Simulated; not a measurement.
# Pd3PbC, mode at q = (0, -0.5, -0.5) of 31.2i cm⁻¹, pattern of space group no. 51: energy from the parent against largest atomic shift, fitted and tested on a withheld row

System: Pd3PbC, mode at q = (0, -0.5, -0.5) of 31.2i cm⁻¹, pattern of space group no. 51, 6 Pd, 2 Pb and 2 C in the cell. Cell as run: a = 4.221, b = 5.969, c = 5.969 Å, angles 90.0, 90.0, 90.0°, 10 atoms. From the study “Pd3PbC (Pm-3m): a soft mode frozen in”.

Method: DFT PBEsol, scalar-relativistic, plane waves, PAW; PAW set soft_1. Settings shared by all rows: cutoff 420 eV, Methfessel-Paxton occupations, smearing width 0.2 eV. How so shallow a well moves with the k mesh was not tested. Each path keeps the symmetry of its pattern, so a lower phase may lie along a pattern not tried. Spin-orbit coupling is left out, which can matter for the heavy elements here.

Computed values, one withheld:

```
largest atomic shift (Å)  energy from the parent (meV/atom)
                       0                               0.00
                    0.04                              -0.10
                    0.08                                  ?
                    0.14                              -0.90
                    0.22                              -0.73
                    0.32                               2.76
                    0.45                              15.58
```

Q: Choose a law, fit it, and give the withheld energy from the parent (largest atomic shift = 0.08 Å).

**Law.** Measured from the parent, where it is zero, the energy is expanded in even powers of the amplitude, as for a mode whose two signs are alike. In symbols, E = c2 u² + c4 u⁴ + c6 u⁶, with energy from the parent in meV/atom.

**Fit.** Least squares on 5 rows gives c2 = -63.8374, c4 = 1084.32 and c6 = -1921.71.

```
largest atomic shift (Å)  computed     fit  computed − fit
                    0.04     -0.10  -0.099          -0.001
                    0.14     -0.90  -0.849          -0.051
                    0.22     -0.73  -0.768           0.038
                    0.32      2.76   2.770          -0.010
                    0.45     15.58  15.579           0.001
```

The quadratic term is negative, so the parent is unstable along this mode; the fit's minimum lies at u = 0.179 Å, 0.995 meV/atom down.

**Prediction.** At largest atomic shift = 0.08 Å the law predicts -0.365 meV/atom. The computed value is -0.39 meV/atom, 0.025 below the prediction. The row lies between fitted rows, so this is an interpolation. The miss is about equal to the rms residual of the fit, 0.029.

Measured cost of this study's runs, whether or not they are used above (PBEsol, Pd3PbC, cutoff 420 eV), all on 4 threads of Arm Neoverse V2, shared host:

| run | atoms | k-mesh | q-mesh | runs | wall time |
| --- | --- | --- | --- | --- | --- |
| SCF | 5 | 4×4×4 | – | 1 | 0.69 s |
| cell relaxation | 5 | 8×8×8 | – | 7 | 5.3 to 62 s each |
| DFPT phonons | 5 | 8×8×8 | – | 3 | 50 s to 2.9 min each |
| DFPT phonons | 5 | 8×8×8 | 4×4×4 | 3 | 21 to 22 min each |
| SCF | 5 | 8×8×8 | – | 17 | 1.6 to 7.2 s each |
| cell relaxation | 5 | 9×9×9 | – | 1 | 44 s |
| DFPT phonons | 5 | 9×9×9 | – | 1 | 2.3 min |
| SCF | 10 | 8×6×6 | – | 7 | 8.9 to 16 s each |

[Logs are printed without paths, hosts, clocks, repeated set-up lines and the standing remarks that a program may print on its own settings, such as how far it seeks lower states.]

[Hosts, paths, dates, database ids (printed as entryN), source tags and the programs' standing remarks are cut or masked in the printed files.]
